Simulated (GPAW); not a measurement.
# TePb: what the settings do to the optical spectrum

Settings are changed, step by step, from a base run on TePb.

Method: DFT, LDA, plane-wave PAW (GPAW data sets), scalar-relativistic, RPA, optical limit, in GPAW 26.7.0.

This is a report of a sequence of runs, with most program output left out.

## 1. Starting point

The structure is cubic, space group Fm-3m (No. 225). The conventional cell has a = 6.462 Å, b = 6.462 Å, c = 6.462 Å, α = 90.00°, β = 90.00°, γ = 90.00°. Nearest to Pb lie 6 Te at 3.23 Å. Te has 6 Pb at 3.23 Å nearest. Farther neighbours and most contacts between anions are not listed.

Coordinates:

```xyz
2
Lattice="0.0000 3.2310 3.2310 3.2310 0.0000 3.2310 3.2310 3.2310 0.0000" Properties=species:S:1:pos:R:3 pbc="T T T"
Pb    0.0000    0.0000    0.0000
Te    3.2310    3.2310    3.2310
```

## 2. Bands for the response

The response needs many more empty bands than the density does.

This step: DFT, LDA, plane-wave PAW (GPAW data sets), scalar-relativistic, bands at fixed density (GPAW 26.7.0).

Contents of nscf.py:

```python
from ase.dft.bandgap import bandgap
from gpaw import GPAW, FermiDirac

calc = GPAW('gs.gpw').fixed_density(kpts={'size': (16, 16, 16), 'gamma': True}, nbands=26, convergence={'bands': 20},
                                    occupations=FermiDirac(0.001), txt='nscf.txt')
print('gap (eV)', bandgap(calc, output=None)[0])
print('direct gap (eV)', bandgap(calc, direct=True, output=None)[0])
calc.write('full.gpw', mode='all')
```

On the command line:

```sh
> OMP_NUM_THREADS=1 python nscf.py
```

Elapsed: 92 s, on 1 thread of Arm Neoverse V1, shared host; peak memory 0.26 GiB.

This step gave:

```
gap on the k-mesh      : 0.6165 eV
direct gap on the mesh : 0.6165 eV
```

## 3. Dielectric function, RPA

Transitions between filled and empty bands, summed over the zone, give the optical response, so mesh, band count and broadening shape it.

The induced potential is part of this response.

This step: DFT, LDA, plane-wave PAW (GPAW data sets), scalar-relativistic, RPA, optical limit (GPAW 26.7.0).

Contents of df.py:

```python
from gpaw.response.df import DielectricFunction

df = DielectricFunction('full.gpw', frequencies={'type': 'nonlinear', 'domega0': 0.03, 'omega2': 8},
                        ecut=50,
                        eta=0.05,
                        nbands=20,
                        txt='df.txt')
for direction in ['x']:
    df.get_dielectric_function(xc='RPA', direction=direction, filename=f'df_{direction}.csv')
```

On the command line:

```sh
> OMP_NUM_THREADS=1 python df.py
```

Wall time 17 s (1 thread); peak memory 0.29 GiB.

This step gave:

```
electronic dielectric constant ε∞, mean over x, y and z (by symmetry where fewer were run) : 30.03
```

Sum at mesh points, not converged in k; values under the direct gap are tails of Lorentzian lines. The Im ε, E ∥ x by photon energy; read off at these points:

photon energy (eV), Im ε, E ∥ x and a bar:
```
     0.00        0.0 
     0.50        0.6 
     1.00        6.3 ##
     1.50       40.6 ##############
     1.70       89.1 ##############################
     2.00       58.2 ####################
     2.50       30.4 ##########
     3.00       11.3 ####
     3.50        6.8 ##
     4.00        2.6 #
     4.50        2.2 #
     5.00        1.5 #
     5.50        2.2 #
     6.00        2.9 #
     6.50        3.3 #
     7.00        3.6 #
     7.50        3.0 #
     8.00        1.9 #
     8.50        1.6 #
     9.00        1.4 
     9.50        1.1 
    10.00        1.3
```

The Im ε, E ∥ x has its highest peak at 1.70 eV. 

## 4. Scissors of 0.5 eV

A scissors shift moves all empty bands up rigidly, as a cheap stand-in for the quasiparticle correction.

df.py, as its differences from that of step 3:

```diff
@@ -6,2 +6,3 @@
                         nbands=20,
+                        eshift=0.5,
                         txt='df.txt')
```

On the command line:

```sh
> OMP_NUM_THREADS=1 python df.py
```

Elapsed: 18 s, on 1 thread; peak memory 0.29 GiB.

Numbers from this step:

* electronic dielectric constant ε∞, mean over x, y and z (by symmetry where fewer were run): 24.19

The runs together. Table of Im ε by photon energy; read off at these points:

| photon energy (eV) | base run | scissors of 0.5 eV |
| --- | --- | --- |
| 0.000 | 0 | 0 |
| 0.250 | 0.238 | 0.104 |
| 0.500 | 0.640 | 0.227 |
| 0.750 | 1.28 | 0.399 |
| 1.000 | 6.28 | 0.762 |
| 1.250 | 10.8 | 1.38 |
| 1.500 | 40.6 | 6.31 |
| 1.697 | 89.1 | 9.14 |
| 1.750 | 86.6 | 11.1 |
| 2.000 | 58.2 | 40.8 |
| 2.206 | 39.7 | 90.5 |
| 2.250 | 38.6 | 87.1 |
| 2.500 | 30.4 | 58.8 |
| 2.750 | 16.3 | 39.0 |
| 3.000 | 11.3 | 30.3 |
| 3.250 | 6.77 | 16.5 |
| 3.500 | 6.77 | 11.4 |
| 3.750 | 5.18 | 6.84 |
| 4.000 | 2.63 | 6.86 |
| 4.250 | 2.85 | 5.20 |
| 4.500 | 2.21 | 2.67 |
| 4.750 | 1.74 | 2.90 |
| 5.000 | 1.52 | 2.23 |
| 5.250 | 1.83 | 1.79 |
| 5.500 | 2.20 | 1.55 |
| 5.750 | 2.32 | 1.85 |
| 6.000 | 2.90 | 2.21 |
| 6.250 | 3.30 | 2.34 |
| 6.500 | 3.29 | 2.97 |
| 6.750 | 3.56 | 3.33 |
| 7.000 | 3.63 | 3.32 |
| 7.250 | 3.37 | 3.60 |
| 7.500 | 2.99 | 3.65 |
| 7.750 | 2.62 | 3.40 |
| 8.000 | 1.86 | 3.02 |
| 8.250 | 1.93 | 2.65 |
| 8.500 | 1.62 | 1.86 |
| 8.750 | 1.35 | 1.96 |
| 9.000 | 1.40 | 1.64 |
| 9.250 | 1.39 | 1.37 |
| 9.500 | 1.13 | 1.40 |
| 9.750 | 1.42 | 1.40 |
| 10.000 | 1.29 | 1.14 |
| 10.250 | 1.26 | 1.45 |

ε∞ goes from 30.0 to 24.2, at about the same cost with the bands' step included (this step alone took 18 s, against 17 s).

The Im ε (base run) has its highest peak at 1.70 eV. 

## 5. Fewer bands

Transitions reach only as high as the empty bands summed, and the bands left out also lower the static response.

df.py, as its differences from that of step 4:

```diff
@@ -5,4 +5,3 @@
                         eta=0.05,
-                        nbands=20,
-                        eshift=0.5,
+                        nbands=13,
                         txt='df.txt')
```

On the command line:

```sh
> OMP_NUM_THREADS=1 python df.py
```

Elapsed: 11 s, on 1 thread; peak memory 0.28 GiB.

Numbers from this step:

| Quantity | Value |
| --- | --- |
| electronic dielectric constant ε∞, mean over x, y and z (by symmetry where fewer were run) | 29.59 |

The runs together. Im ε against photon energy; read off at these points:

| photon energy (eV) | base run | fewer bands |
| --- | --- | --- |
| 0.00 | 0 | 0 |
| 0.50 | 0.640 | 0.640 |
| 1.00 | 6.28 | 6.27 |
| 1.50 | 40.6 | 40.5 |
| 1.70 | 89.1 | 88.6 |
| 2.00 | 58.2 | 58.3 |
| 2.50 | 30.4 | 31.1 |
| 3.00 | 11.3 | - |
| 3.50 | 6.77 | - |
| 4.00 | 2.63 | - |
| 4.50 | 2.21 | - |
| 5.00 | 1.52 | - |
| 5.50 | 2.20 | - |
| 6.00 | 2.90 | - |
| 6.50 | 3.29 | - |
| 7.00 | 3.63 | - |
| 7.50 | 2.99 | - |
| 8.00 | 1.86 | - |
| 8.50 | 1.62 | - |
| 9.00 | 1.40 | - |
| 9.50 | 1.13 | - |
| 10.00 | 1.29 | - |

ε∞ goes from 30.0 to 29.6, at about the same cost with the bands' step included (this step alone took 11 s, against 17 s).

The Im ε (base run) has its highest peak at 1.70 eV. 

## 6. Another setting tried

In this try the input is made faulty on purpose, to show what that does.

df.py, as its differences from that of step 5:

```diff
@@ -5,3 +5,3 @@
                         eta=0.05,
-                        nbands=13,
+                        nbands=11,
                         txt='df.txt')
```

On the command line:

```sh
> OMP_NUM_THREADS=1 python df.py
```

Run time: 8.7 s. Hardware: 1 thread; peak memory 0.28 GiB.

The run finished. A setting was moved off its sound value on purpose, so it serves as a test and not as the result.

The fault put into the input: too few bands in the response.

The cure is to go back to the base run's input.

ε∞ goes from 30.0 to 23.4, at about the same cost with the bands' step included (this step alone took 8.7 s, against 17 s).

The runs together. Table of Im ε by photon energy; read off at these points:

| photon energy (eV) | sound run | this run |
| --- | --- | --- |
| 0.00 | 0 | 0 |
| 0.50 | 0.640 | 0.535 |
| 1.00 | 6.28 | 5.66 |
| 1.50 | 40.6 | 29.1 |
| 1.70 | 89.1 | 75.1 |
| 1.84 | 87.8 | 81.0 |
| 2.00 | 58.2 | 56.0 |
| 2.50 | 30.4 | 25.5 |
| 3.00 | 11.3 | 6.21 |
| 3.50 | 6.77 | 4.10 |
| 4.00 | 2.63 | 1.19 |
| 4.50 | 2.21 | 0.907 |
| 5.00 | 1.52 | 0.621 |
| 5.50 | 2.20 | 0.425 |
| 6.00 | 2.90 | 1.60 |
| 6.50 | 3.29 | 0.630 |
| 7.00 | 3.63 | 0.0817 |
| 7.50 | 2.99 | 0.0446 |
| 8.00 | 1.86 | 0.0405 |
| 8.50 | 1.62 | 0.137 |
| 9.00 | 1.40 | 0.215 |
| 9.50 | 1.13 | 0.305 |
| 10.00 | 1.29 | 0.391 |

## 7. Tetrahedron sum

Tetrahedron integration interpolates energies linearly between mesh points.

df.py, as its differences from that of step 6:

```diff
@@ -5,3 +5,4 @@
                         eta=0.05,
-                        nbands=11,
+                        nbands=20,
+                        integrationmode='tetrahedron integration',
                         txt='df.txt')
```

On the command line:

```sh
> OMP_NUM_THREADS=1 python df.py
```

Wall time 20 s (1 thread); peak memory 0.3 GiB.

This step gave:

```
electronic dielectric constant ε∞, mean over x, y and z (by symmetry where fewer were run) : 28.33
```

The tetrahedron sum gives smoother curves; where it departs from the point sum, at least one of the two isn't converged on this mesh.

The runs together. Table of Im ε by photon energy; read off at these points:

| photon energy (eV) | base run | tetrahedron sum |
| --- | --- | --- |
| 0.00 | 0 | 0 |
| 0.50 | 0.640 | 0.418 |
| 1.00 | 6.28 | 2.83 |
| 1.50 | 40.6 | 22.7 |
| 1.70 | 89.1 | 47.0 |
| 2.00 | 58.2 | 75.3 |
| 2.50 | 30.4 | 37.7 |
| 3.00 | 11.3 | 17.2 |
| 3.50 | 6.77 | 8.15 |
| 4.00 | 2.63 | 4.47 |
| 4.50 | 2.21 | 2.80 |
| 5.00 | 1.52 | 2.03 |
| 5.50 | 2.20 | 2.41 |
| 6.00 | 2.90 | 2.81 |
| 6.50 | 3.29 | 3.21 |
| 7.00 | 3.63 | 3.62 |
| 7.50 | 2.99 | 2.95 |
| 8.00 | 1.86 | 2.12 |
| 8.50 | 1.62 | 1.69 |
| 9.00 | 1.40 | 1.41 |
| 9.50 | 1.13 | 1.31 |
| 10.00 | 1.29 | 1.33 |

ε∞ goes from 30.0 to 28.3, at about the same cost with the bands' step included (this step alone took 20 s, against 17 s).

## 8. Local-field cutoff, 20 eV

The size of the dielectric matrix is changed.

Contents of df.py:

```python
from gpaw.response.df import DielectricFunction

df = DielectricFunction('full.gpw', frequencies={'type': 'nonlinear', 'domega0': 0.03, 'omega2': 8},
                        ecut=20,
                        eta=0.05,
                        nbands=20,
                        txt='df.txt')
for direction in ['x']:
    df.get_dielectric_function(xc='RPA', direction=direction, filename=f'df_{direction}.csv')
```

On the command line:

```sh
> OMP_NUM_THREADS=1 python df.py
```

The job ended after 16 s (1 thread; peak memory 0.24 GiB).

Read-outs, printed or worked out from the files:

| Property | Result |
| --- | --- |
| electronic dielectric constant ε∞, mean over x, y and z (by symmetry where fewer were run) | 31.33 |

The local-field cutoff is low, so local fields may not be converged.

The runs together. The Im ε by photon energy; read off at these points:

| photon energy (eV) | base run | local-field cutoff, 20 eV |
| --- | --- | --- |
| 0.00 | 0 | 0 |
| 0.50 | 0.640 | 0.696 |
| 1.00 | 6.28 | 6.88 |
| 1.50 | 40.6 | 46.1 |
| 1.70 | 89.1 | 100.0 |
| 2.00 | 58.2 | 58.4 |
| 2.50 | 30.4 | 27.7 |
| 3.00 | 11.3 | 10.6 |
| 3.50 | 6.77 | 6.36 |
| 4.00 | 2.63 | 2.44 |
| 4.50 | 2.21 | 2.04 |
| 5.00 | 1.52 | 1.41 |
| 5.50 | 2.20 | 2.20 |
| 6.00 | 2.90 | 2.93 |
| 6.50 | 3.29 | 3.30 |
| 7.00 | 3.63 | 3.63 |
| 7.50 | 2.99 | 2.97 |
| 8.00 | 1.86 | 1.84 |
| 8.50 | 1.62 | 1.60 |
| 9.00 | 1.40 | 1.40 |
| 9.50 | 1.13 | 1.17 |
| 10.00 | 1.29 | 1.31 |

ε∞ goes from 30.0 to 31.3, at about the same cost with the bands' step included (this step alone took 16 s, against 17 s).

## 9. Runs side by side

Missteps, static runs and runs along another axis are left out of this table.

Times include the step that made the bands; memory is that of the last step alone.

Times are for 1 thread of Arm Neoverse V1, shared host. Results by setting:

| no. | run | electronic dielectric constant ε∞, mean over x, y and z (by symmetry where fewer were run) | time | memory (GiB) |
| --- | --- | --- | --- | --- |
| 1 | dielectric function, RPA | 30.03 | 1.8 min | 0.29 |
| 2 | scissors of 0.5 eV | 24.19 | 1.8 min | 0.29 |
| 3 | fewer bands | 29.59 | 1.7 min | 0.28 |
| 4 | tetrahedron sum | 28.33 | 1.9 min | 0.3 |
| 5 | local-field cutoff, 20 eV | 31.33 | 1.8 min | 0.24 |

## 10. Results

```
electronic dielectric constant ε∞, mean over x, y and z (by symmetry where fewer were run) (RPA) : 30.0
```

ε∞, missteps apart, moves most in “scissors of 0.5 eV” (-19 %), “tetrahedron sum” (-6 %) and “local-field cutoff, 20 eV” (+4 %). On the mesh the gap is 0.62 eV and the least direct gap 0.62 eV. Across the runs of step 9 the electronic dielectric constant ε∞, mean over x, y and z (by symmetry where fewer were run) runs from 24.2 (scissors of 0.5 eV) to 31.3 (local-field cutoff, 20 eV). Excitons and phonon-assisted transitions are missing; LDA gaps are as a rule too small, which pulls the onset down and ε∞ up, while the missing spin-orbit coupling works the other way with such heavy atoms. Spin-orbit coupling is left out although heavy atoms are present. The curves end at 10 eV, about where the summed bands run out. In the base run the sum runs over mesh points 0.11 Å⁻¹ apart with no interpolation, so peaks are partly noise of the mesh; over so small a direct gap single mesh points weigh heavily, so ε∞, n and their changes from run to run can be far off.

[Machine, clock and banner lines and Python warnings are left out of the logs.]

[Logs are printed without paths, hosts, clocks, repeated set-up lines and the standing remarks that a program may print on its own settings, such as how far it seeks lower states.]

[Hosts, paths, dates, database ids (printed as entryN), source tags and the programs' standing remarks are cut or masked in the printed files.]
